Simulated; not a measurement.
## Rh_Zn (+2) in a 72-atom cell of ZnO (P6_3mc)

One charge state (+2) of a substitutional impurity in ZnO (P6_3mc), run in a cell of 72 host atoms with 1 Zn taken out and 1 Rh put in.

Method: plane-wave PAW DFT, r2SCAN; relaxation and single points of a defect supercell at fixed charge in a uniform background.

## Step 1: Set-up

The cell holds 72 atoms: 35 Zn, 36 O and 1 Rh. Cell: a = 9.705 Å, b = 9.705 Å, c = 10.424 Å, α = 90.0°, β = 90.0°, γ = 120.0°. It derives from ZnO (space group P6_3mc). Nearest the centre at fractional (0.444, 0.556, 0.500): Rh38 at 0.00 Å, O11 at 1.97 Å, O43 at 1.97 Å, O35 at 1.97 Å, O40 at 1.98 Å, Zn13 at 3.21 Å, Zn9 at 3.21 Å, Zn41 at 3.21 Å. The cell carries charge +2.

Known beforehand: the electronic dielectric constant, (5.30, 5.30, 5.34), and the static one, (10.11, 10.11, 10.97), computed on the host (DFPT, PBEsol, on the r2SCAN cell), and a cell off the functional's own equilibrium shifts the ionic part.

The cell's shortest repeat is 9.7 Å.

The run is spin-polarised, with the moment locked to 3 μB.

## Step 2: Geometry, r2SCAN

Each atom starts 0.05 Å or so off its site in a random direction: a symmetric start keeps its symmetry, and would miss off-centre moves and Jahn–Teller distortions. Forces are taken at one point at (¼, ¼, ¼). The cell holds 2 electrons fewer than the neutral one, with a uniform background that keeps it neutral on the whole. The moment is locked at 3 μB to get this spin state; other moments, where tried, are runs of their own.

Contents of qp2_M3.relax/input.yaml:

```yaml
crystal:
  lattice:
    - [9.70468608, 0.0, 0.0]
    - [-4.85234304, 8.40450468, 0.0]
    - [0.0, 0.0, 10.4244165]
  atoms:
    - { symbol: Zn, position: [0.22222222, 0.11111111, 0.25020876] }
    - { symbol: Zn, position: [0.11111111, 0.22222222, 0.00020876] }
    - { symbol: O, position: [0.22222222, 0.11111111, 0.43994624] }
    - { symbol: O, position: [0.11111111, 0.22222222, 0.18994624] }
    - { symbol: Zn, position: [0.22222222, 0.11111111, 0.75020876] }
    - { symbol: Zn, position: [0.11111111, 0.22222222, 0.50020876] }
    - { symbol: O, position: [0.22222222, 0.11111111, 0.93994624] }
    - { symbol: O, position: [0.11111111, 0.22222222, 0.68994624] }
    - { symbol: Zn, position: [0.22222222, 0.44444444, 0.25020876] }
    - { symbol: Zn, position: [0.11111111, 0.55555556, 0.00020876] }
    - { symbol: O, position: [0.22222222, 0.44444444, 0.43994624] }
    - { symbol: O, position: [0.11111111, 0.55555556, 0.18994624] }
    - { symbol: Zn, position: [0.22222222, 0.44444444, 0.75020876] }
    - { symbol: Zn, position: [0.11111111, 0.55555556, 0.50020876] }
    - { symbol: O, position: [0.22222222, 0.44444444, 0.93994624] }
    - { symbol: O, position: [0.11111111, 0.55555556, 0.68994624] }
    - { symbol: Zn, position: [0.22222222, 0.77777778, 0.25020876] }
    - { symbol: Zn, position: [0.11111111, 0.88888889, 0.00020876] }
    - { symbol: O, position: [0.22222222, 0.77777778, 0.43994624] }
    - { symbol: O, position: [0.11111111, 0.88888889, 0.18994624] }
    - { symbol: Zn, position: [0.22222222, 0.77777778, 0.75020876] }
    - { symbol: Zn, position: [0.11111111, 0.88888889, 0.50020876] }
    - { symbol: O, position: [0.22222222, 0.77777778, 0.93994624] }
    - { symbol: O, position: [0.11111111, 0.88888889, 0.68994624] }
    - { symbol: Zn, position: [0.55555556, 0.11111111, 0.25020876] }
    - { symbol: Zn, position: [0.44444444, 0.22222222, 0.00020876] }
    - { symbol: O, position: [0.55555556, 0.11111111, 0.43994624] }
    - { symbol: O, position: [0.44444444, 0.22222222, 0.18994624] }
    - { symbol: Zn, position: [0.55555556, 0.11111111, 0.75020876] }
    - { symbol: Zn, position: [0.44444444, 0.22222222, 0.50020876] }
    - { symbol: O, position: [0.55555556, 0.11111111, 0.93994624] }
    - { symbol: O, position: [0.44444444, 0.22222222, 0.68994624] }
    - { symbol: Zn, position: [0.55555556, 0.44444444, 0.25020876] }
    - { symbol: Zn, position: [0.44444444, 0.55555556, 0.00020876] }
    - { symbol: O, position: [0.55555556, 0.44444444, 0.43994624] }
    - { symbol: O, position: [0.44444444, 0.55555556, 0.18994624] }
    - { symbol: Zn, position: [0.55555556, 0.44444444, 0.75020876] }
    - { symbol: Rh, position: [0.44444444, 0.55555556, 0.50020876], spin: 3.0 }
    - { symbol: O, position: [0.55555556, 0.44444444, 0.93994624] }
    - { symbol: O, position: [0.44444444, 0.55555556, 0.68994624] }
    - { symbol: Zn, position: [0.55555556, 0.77777778, 0.25020876] }
    - { symbol: Zn, position: [0.44444444, 0.88888889, 0.00020876] }
    - { symbol: O, position: [0.55555556, 0.77777778, 0.43994624] }
    - { symbol: O, position: [0.44444444, 0.88888889, 0.18994624] }
    - { symbol: Zn, position: [0.55555556, 0.77777778, 0.75020876] }
    - { symbol: Zn, position: [0.44444444, 0.88888889, 0.50020876] }
    - { symbol: O, position: [0.55555556, 0.77777778, 0.93994624] }
    - { symbol: O, position: [0.44444444, 0.88888889, 0.68994624] }
    - { symbol: Zn, position: [0.88888889, 0.11111111, 0.25020876] }
    - { symbol: Zn, position: [0.77777778, 0.22222222, 0.00020876] }
    - { symbol: O, position: [0.88888889, 0.11111111, 0.43994624] }
    - { symbol: O, position: [0.77777778, 0.22222222, 0.18994624] }
    - { symbol: Zn, position: [0.88888889, 0.11111111, 0.75020876] }
    - { symbol: Zn, position: [0.77777778, 0.22222222, 0.50020876] }
    - { symbol: O, position: [0.88888889, 0.11111111, 0.93994624] }
    - { symbol: O, position: [0.77777778, 0.22222222, 0.68994624] }
    - { symbol: Zn, position: [0.88888889, 0.44444444, 0.25020876] }
    - { symbol: Zn, position: [0.77777778, 0.55555556, 0.00020876] }
    - { symbol: O, position: [0.88888889, 0.44444444, 0.43994624] }
    - { symbol: O, position: [0.77777778, 0.55555556, 0.18994624] }
    - { symbol: Zn, position: [0.88888889, 0.44444444, 0.75020876] }
    - { symbol: Zn, position: [0.77777778, 0.55555556, 0.50020876] }
    - { symbol: O, position: [0.88888889, 0.44444444, 0.93994624] }
    - { symbol: O, position: [0.77777778, 0.55555556, 0.68994624] }
    - { symbol: Zn, position: [0.88888889, 0.77777778, 0.25020876] }
    - { symbol: Zn, position: [0.77777778, 0.88888889, 0.00020876] }
    - { symbol: O, position: [0.88888889, 0.77777778, 0.43994624] }
    - { symbol: O, position: [0.77777778, 0.88888889, 0.18994624] }
    - { symbol: Zn, position: [0.88888889, 0.77777778, 0.75020876] }
    - { symbol: Zn, position: [0.77777778, 0.88888889, 0.50020876] }
    - { symbol: O, position: [0.88888889, 0.77777778, 0.93994624] }
    - { symbol: O, position: [0.77777778, 0.88888889, 0.68994624] }
  host:
    repeats: [3, 3, 2]
    atoms:
      - { symbol: Zn, position: [0.66666667, 0.33333333, 0.50041751] }
      - { symbol: Zn, position: [0.33333333, 0.66666667, 0.00041751] }
      - { symbol: O, position: [0.66666667, 0.33333333, 0.87989249] }
      - { symbol: O, position: [0.33333333, 0.66666667, 0.37989249] }
total_charge: 2
basis:
  ecutwfc: 500
  xc_grid: 2
hamiltonian:
  xc: r2scan
  pseudopotentials: { kind: paw, paw: { folder: soft_1 } }
kpoints:
  mp_grid: { grid: [1, 1, 1], shift: [0.25, 0.25, 0.25] }
magnetization:
  spin_polarized: true
  initial_magnetization: 3
  spin_locking: { lock_magnetization: hard }
scf:
  occupations: { method: fixed }
  max_iter: 100
output:
  forces: true
  charged_corrections:
    epsilon: [5.3, 5.3, 5.34]
    static_epsilon: [10.11, 10.11, 10.97]
    defect_position: [0.444444, 0.555556, 0.500209]
relax:
  f_tol: 0.02
  max_steps: 80
  random_displacement: { amplitude: 0.05, seed: 9512 }
checkpoint:
  write: "../qp2_M3.relax.run"
  compress: false
  write_wavefunctions: true
  write_every: 100000
```

Command:

```sh
> dft run input.yaml --threads 32 --pin off --max-ram 56524MiB --backend cuda --events-out ev --progress --plain --runs-dir out --max-vram 78GiB
```

The program printed:

```text
[... repeated set-up lines and file paths are left out, and long positions are rounded to six places ...]
Warning: This run holds its total moment fixed (magnetization.spin_locking.lock_magnetization: hard) and mixes its density by anderson or broyden (scf.mixing.algorithm, typed or taken by auto). Slabs  [...]
Engine: dft, aarch64-unknown-linux-gnu
[...]
Pseudopotential: Zn, paw, valence charge 12, recommended cutoff 500 eV (meta_gga), soft_1/Zn.paw
Pseudopotential: O, paw, valence charge 6, recommended cutoff 500 eV (meta_gga), soft_1/O.paw
Pseudopotential: Rh, paw, valence charge 17, recommended cutoff 500 eV (meta_gga), soft_1/Rh.paw
Functional definition: r2SCAN
[...]
Crystal: 72 atoms, lattice volume = 850.248 Å³
Basis set: ecut = 500 eV, 21561 PW (Γ), exchange–correlation on 144×144×160 points (8 copies of the dense FFT grid, shifted against one another)
[...]
SCF 4 converged in 8 iterations: F = -143318.592529 eV  dr2 = 7.40e-5
[...]
relax step   8: F+E_penalty+E_count = -143318.69360362 eV  Δ(F+E_penalty+E_count) = -2.190e-2 eV  max|allowed force component| = 2.581e-1 eV/Å  Δτ_max = 0.0258 Å  (7 SCF iters, dr2 threshold 6.50e-5 e [...]
[... the SCF cycles and remarks between the steps are left out from here to the last step ...]
relax step  11: F+E_penalty+E_count = -143318.79127864 eV  Δ(F+E_penalty+E_count) = -4.860e-2 eV  max|allowed force component| = 2.628e-1 eV/Å  Δτ_max = 0.0888 Å  (8 SCF iters, dr2 threshold 1.00e-4 e [...]
[...]
relax step  14: F+E_penalty+E_count = -143318.80623073 eV  Δ(F+E_penalty+E_count) = +2.682e-3 eV  max|allowed force component| = 1.231e-1 eV/Å  Δτ_max = 0.0379 Å  (10 SCF iters, dr2 threshold 8.43e-7  [...]
[...]
SCF 16 converged in 7 iterations: F = -143318.810512 eV  dr2 = 9.20e-8
[...]
SCF converged after 2 iterations
[...]
```

The job ended after 25 s (1 × NVIDIA GB200 with 32 threads of Arm Neoverse V2, shared host; peak memory 2.5 GiB).

Step by step:

```tsv
step	energy less that of the first step (eV)	largest force component (eV/Å)
1	0.0000	1.2051
2	-0.8110	0.7338
3	-1.3404	0.4676
4	-1.3827	0.4535
5	-1.3961	0.7192
6	-1.4399	0.2575
7	-1.4618	0.7121
8	-1.4837	0.2581
9	-1.5219	0.4401
10	-1.5328	0.7250
11	-1.5814	0.2628
12	-1.5840	0.1507
13	-1.5990	0.0661
14	-1.5964	0.1231
15	-1.6005	0.0202
16	-1.6006	0.0100
```

Relaxation step 14 was tried and not accepted.

The atoms that moved most (Å, from the sites as typed, ahead of the random displacement, the mean shift of all atoms taken out):

```tsv
atom	dx	dy	dz	length
Rh38	0.257	0.144	-0.212	0.363
Zn30	-0.043	-0.188	0.078	0.208
Zn46	-0.183	0.057	0.078	0.207
O40	0.091	0.048	-0.168	0.197
O35	0.010	-0.171	0.063	0.182
O43	-0.152	0.082	0.052	0.181
Zn33	0.054	-0.064	-0.106	0.135
Zn41	-0.025	0.072	-0.106	0.131
```

The largest force component ends at 0.0100 eV/Å, within the tolerance of 0.02 eV/Å. The energy fell by 1.60 eV, counted from the randomly displaced start.

Neighbours of Rh38 at the end:

```tsv
atom	distance (Å)
O35	1.887
O43	1.887
O40	2.031
O11	2.107
O36	2.916
Zn62	3.090
Zn33	3.091
Zn41	3.091
Zn70	3.101
```

## Step 3: Single point

The relaxed structure is kept and the sampling changed to a 2×2×2 shifted mesh. This run also reports how far each state near the gap is spread, and the spin density at the nuclei.

The sampling is now a 2×2×2 shifted mesh.

Contents of qp2_M3.point/input.yaml:

```yaml
crystal:
  checkpoint: "../qp2_M3.relax.run"
  host: checkpoint
total_charge: 2
basis:
  ecutwfc: 500
  xc_grid: 2
hamiltonian:
  xc: r2scan
  pseudopotentials: { kind: paw, paw: { folder: soft_1 } }
kpoints:
  mp_grid: { grid: [2, 2, 2], shift: [0.5, 0.5, 0.5] }
magnetization:
  spin_polarized: true
  initial_magnetization: 3
  spin_locking: { lock_magnetization: hard }
scf:
  occupations: { method: fermi_dirac, width: 0.01 }
  max_iter: 100
output:
  forces: true
  eigenvalues: true
  charged_corrections:
    epsilon: [5.3, 5.3, 5.34]
    static_epsilon: [10.11, 10.11, 10.97]
    defect_position: [0.444444, 0.555556, 0.500209]
  eigenstates: { localisation: true }
  populations: true
  efg: {}
checkpoint:
  read: "../qp2_M3.relax.run"
  write: "../qp2_M3.point.run"
  compress: false
  write_wavefunctions: false
  write_every: 100000
```

The program printed:

```text
[...]
crystal.checkpoint: the structure is that of <dir>, a `relax` run, at its step 16: its result, under r2scan at a charge of 2 e; 72 atoms read, 1 with a starting moment; crystal.structure_sha256 for th [...]
Rh: output.efg is read without spin–orbit coupling, which moves field gradients at and beside such atoms by some per cent and up to a factor of two; PAW files take it under magnetization.noncollinear  [...]
[...]
Crystal: 72 atoms, lattice volume = 850.248 Å³
Basis set: ecut = 500 eV, 21561 PW (Γ), exchange–correlation on 144×144×160 points (8 copies of the dense FFT grid, shifted against one another)
Bands: 399, of which v1, the nominal top of the filled ones, is band 326 counted from 1 (325 counted from 0)
[...]
k-points: 4 of 8 (time reversal used)
[...]
SCF 1 converged in 11 iterations: F = -143318.313507 eV  dr2 = 2.80e-8
[...]
SCF converged after 11 iterations
[...]
--- Löwdin populations: 72 sites ---
[...]
spilling = 0.008812 (of n_electrons = 651.000000)
[...]
```

Wall time 8.9 s (1 × NVIDIA GB200 with 32 threads); peak memory 2.8 GiB; 2.1 min of CPU time.

Under r2SCAN at a 2×2×2 shifted mesh the largest force component on this structure is 0.07 eV/Å.

States next to the filling edge at the first k-point, on the run's own zero (eigenstates.tsv). The participation number counts the atoms that a state is spread over, of 72; bands count from 0.

```tsv
spin	band	energy (eV)	occupation	participation	largest share on	share
down	318	6.639	1.00	47.6	O4	0.05
down	319	6.697	1.00	49.5	O31	0.05
down	320	6.722	1.00	50.3	O39	0.04
down	321	6.738	1.00	52.2	Rh38	0.05
down	322	6.867	1.00	53.8	O7	0.03
down	323	6.950	1.00	44.4	O7	0.05
down	324	7.291	0.00	3.5	Rh38	0.50
down	325	8.181	0.00	3.0	Rh38	0.55
down	326	8.473	0.00	3.2	Rh38	0.53
down	327	8.572	0.00	3.1	Rh38	0.54
down	328	9.784	0.00	70.7	Rh38	0.02
up	321	6.706	1.00	51.2	O63	0.05
up	322	6.724	1.00	46.3	O63	0.04
up	323	6.777	1.00	36.3	Rh38	0.10
up	324	6.822	1.00	10.3	Rh38	0.25
up	325	6.858	1.00	53.7	O7	0.04
up	326	6.969	1.00	53.4	O7	0.04
up	327	7.812	0.00	4.0	Rh38	0.45
up	328	9.729	0.00	71.0	O67	0.02
up	329	10.561	0.00	58.6	Zn33	0.03
up	330	10.643	0.00	60.9	Zn46	0.02
up	331	10.907	0.00	67.7	Zn45	0.02
```

Under r2SCAN at the first k-point of a 2×2×2 shifted mesh, the highest filled state is spin up, spread over 53 of 72 atoms, and the lowest empty one, 0.32 eV above it, is spin down, spread over 4 of 72 atoms.

The largest moments in the atoms' spheres: Rh38 1.35, O35 0.24, O43 0.24, O11 0.22, O40 0.15, O27 0.02 μB.

Contact couplings A = (2/3) μ0 ge μB gN μN ρs / (2S h), for each element's most abundant magnetic isotope:

```tsv
atom	isotope	distance from the centre (Å)	contact spin density (e/Å³)	A (MHz)
Rh38	103Rh	0.36	-6.86	48.0
O11	17O	1.88	1.05	-31.4
O40	17O	1.81	0.700	-20.9
O43	17O	2.04	0.573	-17.1
O35	17O	2.05	0.572	-17.1
O27	17O	4.98	0.0855	-2.6
Zn62	67Zn	3.33	-0.130	-1.8
Zn9	67Zn	3.25	-0.129	-1.8
Zn70	67Zn	3.34	-0.121	-1.7
Zn41	67Zn	3.33	-0.117	-1.6
```

From the caveats of place-levels on the r2SCAN run of this state at a 2×2×2 shifted mesh, each cut to its opening words:

- charge +2 (3 μB): it parts from the run at its places by a charge that spreads by about 1.7 Å along one vector (1.5 Å or more is wide), by its potential at epsilon [5.3, 5.3, [...]
- charge +2 (3 μB): flagged: stability check not made

## Step 4: Summary of results

| Quantity | Value |
| --- | --- |
| charge | +2 |
| total moment | 3.00 μB, locked in the input |
| energy over the lowest state of this charge, uncorrected | 0.57 eV |
| energy gained in the first finished relaxation of this state as set up | 1.60 eV, from the randomly displaced start |
| largest displacement from the ideal sites | 0.36 Å |
| neighbours of Rh38 | O 1.89, O 1.89, O 2.03, O 2.11, O 2.92, Zn 3.09, Zn 3.09, Zn 3.09, Zn 3.10 Å |
| move of Rh38 off its site | 0.36 Å |
| highest filled state at the first k-point | spin up, spread over 53 of 72 atoms |
| lowest empty state at the first k-point | 0.32 eV above it, spin down, spread over 4 of 72 atoms |
| largest moment in an atom's sphere | 1.35 μB on Rh38 |

What this shows: At charge +2 the cell relaxes by 1.60 eV from its start (a figure that depends in part on that start) in its first finished relaxation; after the last one (r2SCAN) atoms stand up to 0.36 Å from the ideal sites; at the first k-point the highest filled state is spread over 53 of 72 atoms and the lowest empty one lies 0.32 eV above it. place-levels (r2SCAN) holds charge +2 at 1 μB (lowest), 3 μB (0.56 eV over the lowest) and 5 μB (0.72 eV over the lowest), and puts (+2/+1) at 0.15 eV above the valence top, with a gap of 1.23 eV. Another run of this charge, with another spin or start, lies 0.57 eV lower under r2SCAN at a 2×2×2 shifted mesh, so this is not the ground state. The energy fell by 1.601 eV from the randomly displaced start; against the sites as typed, Rh38 ends farthest off, by 0.36 Å, once the mean shift is taken out. Limits: r2SCAN makes the gap too small and tends to spread out bound carriers; spin–orbit coupling, which can matter with heavy atoms, is left out.

[Logs are printed without paths, hosts, clocks, repeated set-up lines and the standing remarks that a program may print on its own settings, such as how far it seeks lower states.]

[Hosts, paths, dates, database ids (printed as entryN), source tags and the programs' standing remarks are cut or masked in the printed files.]

[A defect's name tells the site on which it was built; relaxed atoms can leave that site.]

[For some hosts the program warned that the k-mesh of the response run may be too coarse for force constants and the static dielectric constant; such warnings are not shown here.]
